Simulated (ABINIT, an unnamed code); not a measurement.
Two runs on CdTe (F-43m).

```
Cd Te
1.0
     0.00000    3.24000    3.24000
     3.24000    0.00000    3.24000
     3.24000    3.24000    0.00000
Cd Te
1 1
Direct
  0.00000 0.00000 0.00000
  0.25000 0.25000 0.25000
```

The cell and positions come from the Crystallography Open Database and are kept as given unless a step says otherwise. Spin-orbit coupling is left out unless a run names it.

The first (ABINIT, G0W0 on PBE, norm-conserving files, 4×4×4 mesh, 271 bands, screening to 212.2 eV, Godby-Needs plasmon pole) moved the gap on the mesh from 0.77 eV to 1.55 eV.

**Question.** What gap does the second give (ABINIT, one-shot COHSEX on PBE, norm-conserving files, 4×4×4 mesh, 271 bands, screening to 212.2 eV, static)?

1.89 eV, that is +0.34 eV from the first. The static limit lacks the factor Z and usually overshoots.

In the one-shot COHSEX run levels were corrected at 1 k point alone, so a gap called «on the mesh» is the least over those, and an edge elsewhere would be missed.

The 4×4×4 mesh is coarse for this cell, which bears on the long-range parts of exchange and screening.

Wall times in the study that this comes from, which may hold more runs than are used here (ABINIT, PBE, CdTe, 2 atoms, cutoff 47 Ha), all on 8 MPI ranks of AMD EPYC 7R43 (Zen 3), shared host:

| run | k-mesh | bands | screening cutoff | frequencies | wall time |
| --- | --- | --- | --- | --- | --- |
| SCF | 6×6×6 | – | – | – | 51 s |
| states at fixed density | 4×4×4 | 694 | – | – | 21 min |
| screening | 4×4×4 | 271 | 7.8 Ha | plasmon pole | 13 min |
| G0W0 self-energy | 4×4×4 | 271 | 7.8 Ha | plasmon pole | 53 s |
| one-shot COHSEX self-energy | 4×4×4 | 271 | 7.8 Ha | – | 6.5 s |

Each time is that of one step. Some steps read the files of earlier runs, which need not all be listed here.

[Paths, hosts, dates, memory and timing lines, banners, echoed tables and standing remarks are left out of the program output.]

[Logs are printed without paths, hosts, clocks, repeated set-up lines and the standing remarks that a program may print on its own settings, such as how far it seeks lower states.]

[Runs of the session that timed out or met a known fault of the program may be left out.]

[Hosts, paths, dates, database ids (printed as entryN), source tags and the programs' standing remarks are cut or masked in the printed files.]

[G0W0 gaps are taken among the corrected bands and points alone; a level outside them can change the order at an edge.]

[Where the unnamed code stands beside ABINIT at settings called matched, ABINIT's density can come from a denser mesh and the files from another edition; pairs whose starting gaps differed by over 0.03 eV were left out, so agreement reads better than it is.]
